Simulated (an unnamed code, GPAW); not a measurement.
## Accuracy in the optics of AlBiS3 (model structure)

Aim: to see which settings the spectrum of AlBiS3 (model structure) depends on. The cell was made here by substitution or stacking, whether or not such a phase is known. It was built so: All Fe replaced by Al and O replaced by S in the R-3m structure of FeBiO3. The cell is first relaxed with the unnamed code.

Main program and level: GPAW 26.7.0; DFT, RPBE, plane-wave PAW (GPAW data sets), scalar-relativistic, RPA, optical limit.

### 1. The structure

Symmetry: R-3m, No. 166, trigonal system. The conventional cell has a = 6.681 Å, b = 6.681 Å, c = 8.268 Å, α = 90.00°, β = 90.00°, γ = 120.00°. Nearest to Bi lie 12 S at 3.34 to 3.36 Å. S has 2 Al at 2.37 Å nearest. Nearest to Al lie 6 S at 2.37 Å. All Fe replaced by Al and O replaced by S in the R-3m structure of FeBiO3. Farther neighbours and most contacts between anions are not listed.

### 2. Relaxation

Spectra hang on bond lengths, so the cell is first brought to its minimum.

This step: DFT, RPBE, plane-wave PAW, default files, scalar-relativistic, relaxation (unnamed code).

File input.yaml:

```yaml
crystal:
  lattice:
    - [3.34049212, 1.92863403, 2.7561132]
    - [-3.34049212, 1.92863403, 2.7561132]
    - [0.0, -3.85726806, 2.7561132]
  atoms:
    - { symbol: Bi, position: [0.0, 0.0, 0.0] }
    - { symbol: S, position: [0.5, 0.5, 0.0] }
    - { symbol: S, position: [0.5, 0.0, 0.5] }
    - { symbol: S, position: [0.0, 0.5, 0.5] }
    - { symbol: Al, position: [0.5, 0.5, 0.5] }
kpoints:
  mp_grid: { grid: [5, 5, 5] }
scf:
  occupations: { method: fermi_dirac, width: 0.05 }
hamiltonian:
  xc: rpbe
output:
  forces: true
  stress: true
relax:
  f_tol: 0.02
  max_steps: 50
  cell: {}
```

Run with:

```bash
$ dft run input.yaml --threads 1 --pin off --max-ram 4096MiB --backend cpu --events-out ev --progress --plain --runs-dir out
```

Numbers of over 12 decimals in the logs are rounded to 6 here.

The log of the run:

```text
Engine: dft, aarch64-unknown-linux-gnu
Pseudopotentials: kind: paw
Pseudopotential: Bi, paw, valence charge 15, recommended cutoff 420 eV (normal), Bi.paw
Pseudopotential: S, paw, valence charge 6, recommended cutoff 420 eV (normal), S.paw
Pseudopotential: Al, paw, valence charge 3, recommended cutoff 420 eV (normal), Al.paw
Functional definition: RPBE
  parameter kappa = 0.804
[...]
cell:  # Å, volume = 104.3364 Å³
    - [3.328953, 1.921972, 2.717878]
    - [-3.328953, 1.921972, 2.717878]
    - [0, -3.843944, 2.717878]
  atoms:
    - { symbol: Bi, position: [0, 0, 0] }
    - { symbol: S, position: [0.5, 0.5, -5.551115123125783e-17] }
    - { symbol: S, position: [0.500000, 0.0, 0.5] }
    - { symbol: S, position: [0.0, 0.500000, 0.5] }
    - { symbol: Al, position: [0.5, 0.5, 0.5] }
[key lines of the parts left out:]
SCF converged after 6 iterations
Free energy (F): -15670.329032 eV
Fermi energy:    8.181636 eV
P = ⅓ Tr σ = 0.0096 GPa (0.096 kbar)
```

The job ended after 8.2 s (1 thread of Arm Neoverse V2, shared host; peak memory 0.36 GiB).

Relaxation path:

| step | energy less that of the first step (eV) | largest force component (eV/Å) | pressure (GPa) | volume (Å³) |
| --- | --- | --- | --- | --- |
| 1 | 0.0000 | 0.0000 | -1.44 | 106.54 |
| 2 | -0.0115 | 0.0000 | -0.26 | 104.73 |
| 3 | -0.0119 | 0.0000 | 0.01 | 104.34 |
| 4* | -0.0116 | 0.0000 | 0.01 | 104.34 |

Relaxation steps marked * repeat the geometry before them on a plane-wave basis chosen anew for their cell, so energy and pressure can jump there.

The run keeps the 12 symmetry operations that it works with, so distortions that break them were not tested.

| cell as run | before | after | change |
| --- | --- | --- | --- |
| a (Å) | 4.741 | 4.708 | -0.7 % |
| b (Å) | 4.741 | 4.708 | -0.7 % |
| c (Å) | 4.741 | 4.708 | -0.7 % |
| α (°) | 89.60 | 90.00 | +0.4 % |
| β (°) | 89.60 | 90.00 | +0.4 % |
| γ (°) | 89.60 | 90.00 | +0.4 % |
| volume (Å³/atom) | 21.31 | 20.87 | -2.1 % |

Final coordinates:

```
Bi S Al
1.0
     3.32895    1.92197    2.71788
    -3.32895    1.92197    2.71788
     0.00000   -3.84394    2.71788
Bi S Al
1 3 1
Direct
  0.00000 0.00000 0.00000
  0.50000 0.50000 0.00000
  0.50000 0.00000 0.50000
  0.00000 0.50000 0.50000
  0.50000 0.50000 0.50000
```

The relaxation ends with a pressure of 0.01 GPa.

### 3. Ground state

The self-consistent density comes first; it also tells whether there is a gap, which decides the occupations and the need for a Drude term.

This step: DFT, RPBE, plane-wave PAW (GPAW data sets), scalar-relativistic, ground state (GPAW 26.7.0).

File gs.py:

```python
from ase import Atoms
from ase.dft.bandgap import bandgap
from gpaw import GPAW, PW, FermiDirac

atoms = Atoms(['Bi', 'S', 'S', 'S', 'Al'],
              cell=[[3.32895297, 1.92197190, 2.71787799],
                    [-3.32895297, 1.92197190, 2.71787799],
                    [0.00000000, -3.84394379, 2.71787799]],
              scaled_positions=[[1.00000000, 1.00000000, 1.00000000],
                                [0.50000000, 0.50000000, 1.00000000],
                                [0.50000000, 0.00000000, 0.50000000],
                                [0.00000000, 0.50000000, 0.50000000],
                                [0.50000000, 0.50000000, 0.50000000]],
              pbc=[True, True, True])
atoms.calc = GPAW(mode=PW(500), xc='RPBE', kpts={'size': (5, 5, 5), 'gamma': True},
                  occupations=FermiDirac(0.05), maxiter=150, txt='gs.txt')
print('energy (eV)', atoms.get_potential_energy())
print('Fermi level (eV)', atoms.calc.get_fermi_level())
print('valence electrons', atoms.calc.get_number_of_electrons())
print('gap (eV)', bandgap(atoms.calc, output=None)[0])
print('direct gap (eV)', bandgap(atoms.calc, direct=True, output=None)[0])
atoms.calc.write('gs.gpw')
```

Run with:

```bash
$ OMP_NUM_THREADS=1 python gs.py
```

The log of the run:

```text
__  _  _
 | _ |_)|_||  |
 |__||  | ||/\| - 26.7.0

Versions:
  Python: 3.12.14
  ASE:    3.29.0
  Numpy:  2.5.5
  Scipy:  1.18.1
  Libxc:  7.0.0

Input parameters:
  mode=PW(ecut=500.0),
  kpts=MonkhorstPack(size=(5, 5, 5), gamma=True),
  maxiter=150,
  occupations=Occupations(name='fermi-dirac', width=0.05, fixmagmom=False),
  xc=XC(name='RPBE')

Diagonalizing LCAO Hamiltonian
Converting LCAO to pw mode

[...]
| band index |      eig [eV] | occ [0-2] |
|          0 |       -17.699 |     2.000 |
|        ... |               |           |
|         10 |         0.885 |     2.000 |
|         11 |         0.885 |     2.000 |
[...]
|         23 |        11.459 |     0.000 |
|         24 |        11.459 |     0.000 |

No gap
No difference between direct/indirect transitions

--- standard output ---
energy (eV) -20.269810
Fermi level (eV) 6.431686
valence electrons 36.0
gap (eV) 0.0
direct gap (eV) 0.0
[key lines of the parts left out:]
Converged in 10 steps
Free energy:     -20.287596
dipole moment: (-0.000000, 0.000000, -57.805279)  # |e|*Ang
```

This step gave:

* energy: -20.27 eV
* Fermi energy: 6.432 eV
* electrons: 36

There are states at the Fermi level within the smearing, so the occupations stay smeared and the carriers get a Drude term.

### 4. Bands for the response

The response needs many more empty bands than the density does.

This step: DFT, RPBE, plane-wave PAW (GPAW data sets), scalar-relativistic, bands at fixed density (GPAW 26.7.0).

File nscf.py:

```python
from ase.dft.bandgap import bandgap
from gpaw import GPAW, FermiDirac

calc = GPAW('gs.gpw').fixed_density(kpts={'size': (8, 8, 8), 'gamma': True}, nbands=59, convergence={'bands': 53},
                                    occupations=FermiDirac(0.05), txt='nscf.txt')
print('gap (eV)', bandgap(calc, output=None)[0])
print('direct gap (eV)', bandgap(calc, direct=True, output=None)[0])
print('top band over the Fermi level (eV)', min(calc.get_eigenvalues(kpt=k)[52] for k in range(len(calc.get_ibz_k_points()))) - calc.get_fermi_level())
calc.write('full.gpw', mode='all')
```

Run with:

```bash
$ OMP_NUM_THREADS=1 python nscf.py
```

The log of the run:

```text
Diagonalizing LCAO Hamiltonian
Converting LCAO to pw mode
convergence criteria:
- Maximum integral of absolute [eigenst]ate change: 4e-08 eV^2 / valence electron
maximum number of iterations: 150

SCF iterations
|iter     |      energy | eigst |  dens |
|iter:   1||             | +3.39 |       |
|iter:   2||             | +2.14 |       |
|iter:   3||             | +1.13 |       |
[...]
|iter:  12||             | -6.61 |       |
|iter:  13||             | -7.13 |       |
|iter:  14||             | -7.58c|       |
SCF steps: 14
  __  _  _
 | _ |_)|_||  |
 |__||  | ||/\| - 26.7.0

Versions:
  Python: 3.12.14
  ASE:    3.29.0
  Numpy:  2.5.5
  Scipy:  1.18.1
  Libxc:  7.0.0

Input parameters:
  mode=PW(ecut=500.0),
  convergence={'bands': 53},
  gpts=array([25, 25, 25]),
  kpts=MonkhorstPack(size=(8, 8, 8), gamma=True),
  maxiter=150,
  nbands=59,
  occupations=Occupations(name='fermi-dirac', width=0.05, fixmagmom=False),
  parallel={},
  xc=XC(name='RPBE')

--- standard output ---
gap (eV) 0.0
direct gap (eV) 0.0
top band over the Fermi level (eV) 20.276570
```

### 5. Dielectric function, RPA

Transitions between filled and empty bands, summed over the zone, give the optical response, so mesh, band count and broadening shape it.

The induced potential is part of this response.

This step: DFT, RPBE, plane-wave PAW (GPAW data sets), scalar-relativistic, RPA, optical limit (GPAW 26.7.0).

File df.py:

```python
from gpaw.response.df import DielectricFunction

df = DielectricFunction('full.gpw', frequencies={'type': 'nonlinear', 'domega0': 0.03, 'omega2': 8},
                        ecut=80,
                        eta=0.1,
                        nbands=53,
                        rate=0.05,
                        txt='df.txt')
for direction in ['x', 'z']:
    df.get_dielectric_function(xc='RPA', direction=direction, filename=f'df_{direction}.csv')
```

Run with:

```bash
$ OMP_NUM_THREADS=1 python df.py
```

The log of the run:

```text
Using integrator: PointIntegrator
NonLinearFrequencyDescriptor(from 0.000 to 46.548 eV, 456 points)
Nonperiodic BCs:  [False False False]
Using integrator: PointIntegrator
NonLinearFrequencyDescriptor(from 0.000 to 46.548 eV, 456 points)
Nonperiodic BCs:  [False False False]
Using integrator: PointIntegrator

Calculating chi0 body with:
    Ground state adapter containing:
    Number of spins: 1
    Number of kpoints: 512
    Number of irreducible kpoints: 150
    Number of completely occupied states: 15
    Number of partially occupied states: 19

[...]
Integral kind: spectral function wings

Calculating drude chi0 with:
    Number of frequency points:456
    Plasma frequency decay rate: 0.05 eV

    Ground state adapter containing:
    Number of spins: 1
    Number of kpoints: 512
    Number of irreducible kpoints: 150
    Number of completely occupied states: 15
    Number of partially occupied states: 19

Symmetries of q_c:
    Direct symmetries (Uq -> q): 4
    Indirect symmetries (TUq -> q): 0
In total 4 allowed symmetries.

150 groups of equivalent kpoints. 70.703125% reduction.

Integral kind: intraband
Plasma frequency:
[[3.7+0.j   0. +0.j   0. +0.j  ]
 [0. +0.j   3.7+0.j   0. +0.02j]
 [0. +0.j   0. +0.02j 3.7+0.j  ]]
```

The Im ε, E ∥ x or z has structure finer than the step of the table below, so its rows give means over 1 eV, whole bins alone (the curve runs from 0.305 to 20.2 eV). Peaks (eV: height): 1.2: 14.4, 1.5: 14.6, 1.8: 15.2, 2.8: 17.0, 6.9: 8.56.

Sum at mesh points, not converged in k. Im ε, E ∥ x or z against photon energy; means over each step:

photon energy (eV), Im ε, E ∥ x or z and a bar:
```
        1       12.5 ###########################
        2       13.9 ##############################
        3       13.9 ##############################
        4        7.9 #################
        5        3.9 ########
        6        3.7 #######
        7        6.2 #############
        8        4.6 #########
        9        3.2 ######
       10        2.3 ####
       11        1.9 ###
       12        1.6 ###
       13        1.5 ###
       14        1.2 ##
       15        0.8 #
       16        0.6 #
       17        0.6 
       18        0.4 
       19        0.4
```

### 6. Broadening, 0.5 eV

Only the lines' width or shape changes, not the transitions.

File df.py:

```python
from gpaw.response.df import DielectricFunction

df = DielectricFunction('full.gpw', frequencies={'type': 'nonlinear', 'domega0': 0.03, 'omega2': 8},
                        ecut=80,
                        eta=0.5,
                        nbands=53,
                        rate=0.05,
                        txt='df.txt')
for direction in ['x']:
    df.get_dielectric_function(xc='RPA', direction=direction, filename=f'df_{direction}.csv')
```

Run with:

```bash
$ OMP_NUM_THREADS=1 python df.py
```

The log of the run:

```text
Using integrator: PointIntegrator
NonLinearFrequencyDescriptor(from 0.000 to 46.548 eV, 456 points)
Nonperiodic BCs:  [False False False]
Using integrator: PointIntegrator
NonLinearFrequencyDescriptor(from 0.000 to 46.548 eV, 456 points)
Nonperiodic BCs:  [False False False]
Using integrator: PointIntegrator

Calculating chi0 body with:
    Ground state adapter containing:
    Number of spins: 1
    Number of kpoints: 512
    Number of irreducible kpoints: 150
    Number of completely occupied states: 15
    Number of partially occupied states: 19

[...]
Integral kind: spectral function wings

Calculating drude chi0 with:
    Number of frequency points:456
    Plasma frequency decay rate: 0.05 eV

    Ground state adapter containing:
    Number of spins: 1
    Number of kpoints: 512
    Number of irreducible kpoints: 150
    Number of completely occupied states: 15
    Number of partially occupied states: 19

Symmetries of q_c:
    Direct symmetries (Uq -> q): 4
    Indirect symmetries (TUq -> q): 0
In total 4 allowed symmetries.

150 groups of equivalent kpoints. 70.703125% reduction.

Integral kind: intraband
Plasma frequency:
[[3.7+0.j   0. +0.j   0. +0.j  ]
 [0. +0.j   3.7+0.j   0. +0.02j]
 [0. +0.j   0. +0.02j 3.7+0.j  ]]
```

The Im ε has structure finer than the step of the table below, so its rows give means over 1 eV, whole bins alone (the curve runs from 0.305 to 20.2 eV). Peaks (eV: height): base run 1.2: 14.4, 1.5: 14.6, 1.8: 15.2, 2.8: 17.0, 6.9: 8.56; broadening, 0.5 eV 2.6: 12.2, 6.9: 5.42.

The runs together. Im ε against photon energy; means over each step:

| photon energy (eV) | base run | broadening, 0.5 eV |
| --- | --- | --- |
| 1 | 12.5 | 10.5 |
| 2 | 13.9 | 11.5 |
| 3 | 13.9 | 11.2 |
| 4 | 7.85 | 7.44 |
| 5 | 3.88 | 4.57 |
| 6 | 3.68 | 4.18 |
| 7 | 6.19 | 5.16 |
| 8 | 4.60 | 4.30 |
| 9 | 3.22 | 3.26 |
| 10 | 2.26 | 2.40 |
| 11 | 1.93 | 1.98 |
| 12 | 1.61 | 1.69 |
| 13 | 1.55 | 1.51 |
| 14 | 1.21 | 1.22 |
| 15 | 0.838 | 0.907 |
| 16 | 0.646 | 0.711 |
| 17 | 0.551 | 0.593 |
| 18 | 0.439 | 0.488 |
| 19 | 0.384 | 0.417 |

[end of part 1 of 2]

[Machine, clock and banner lines and Python warnings are left out of the logs.]

[Logs are printed without paths, hosts, clocks, repeated set-up lines and the standing remarks that a program may print on its own settings, such as how far it seeks lower states.]

[Hosts, paths, dates, database ids (printed as entryN), source tags and the programs' standing remarks are cut or masked in the printed files.]
